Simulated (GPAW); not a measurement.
Two runs on WO3 (Pm-3m).

Symmetry: Pm-3m, No. 221, cubic system. The conventional cell has a = 3.806 Å, b = 3.806 Å, c = 3.806 Å, α = 90.00°, β = 90.00°, γ = 90.00°. Nearest to W lie 6 O at 1.90 Å. Nearest to O lie 2 W at 1.90 Å. Farther neighbours and most contacts between anions are not listed.

```xyz
4
Lattice="3.8062 0.0000 0.0000 0.0000 3.8062 0.0000 0.0000 0.0000 3.8062" Properties=species:S:1:pos:R:3 pbc="T T T"
W     0.0000    0.0000    0.0000
O     0.0000    0.0000    1.9031
O     0.0000    1.9031    0.0000
O     1.9031    0.0000    0.0000
```

The cell and positions are those that the Materials Project relaxed with its own functionals (PBE, PBE+U or r2SCAN), kept fixed. Spin-orbit coupling is left out unless a run names it.

The first (GPAW, G0W0 on LDA, PAW, 4×4×4 mesh, 125 bands, screening to 100 eV, Godby-Needs plasmon pole) moved the gap on the mesh from 0.49 eV to 1.45 eV.

What gap does the second give (GPAW, G0W0 with rALDA vertex on LDA, PAW, 4×4×4 mesh, 58 bands, screening to 60 eV, Godby-Needs plasmon pole)?

1.54 eV, that is +0.09 eV from the first. 

These stock PAW sets were not made for GW; the filled d or f shell of W lies in the frozen core, which bears on start and correction.

In the G0W0 with rALDA vertex run levels were corrected at 2 k points alone, so a gap called «on the mesh» is the least over those, and an edge elsewhere would be missed.

Wall times in the study that this comes from, which may hold more runs than are used here (GPAW, LDA, WO3, 4 atoms, k-mesh 4×4×4, cutoff 600 eV), all on 4 MPI ranks of Arm Neoverse V1, shared host:

| run | bands | screening cutoff | frequencies | wall time |
| --- | --- | --- | --- | --- |
| states at fixed density | 135 | – | – | 24 s |
| GW | 125 | 100 eV | plasmon pole | 2.6 min |
| GW | 58 | 60 eV | plasmon pole | 40 s |

Each time is that of one step. Some steps read the files of earlier runs, which need not all be listed here.

[Paths, hosts, dates, memory and timing lines, banners, echoed tables and standing remarks are left out of the program output.]

[Logs are printed without paths, hosts, clocks, repeated set-up lines and the standing remarks that a program may print on its own settings, such as how far it seeks lower states.]

[Runs of the session that timed out or met a known fault of the program may be left out.]

[Hosts, paths, dates, database ids (printed as entryN), source tags and the programs' standing remarks are cut or masked in the printed files.]
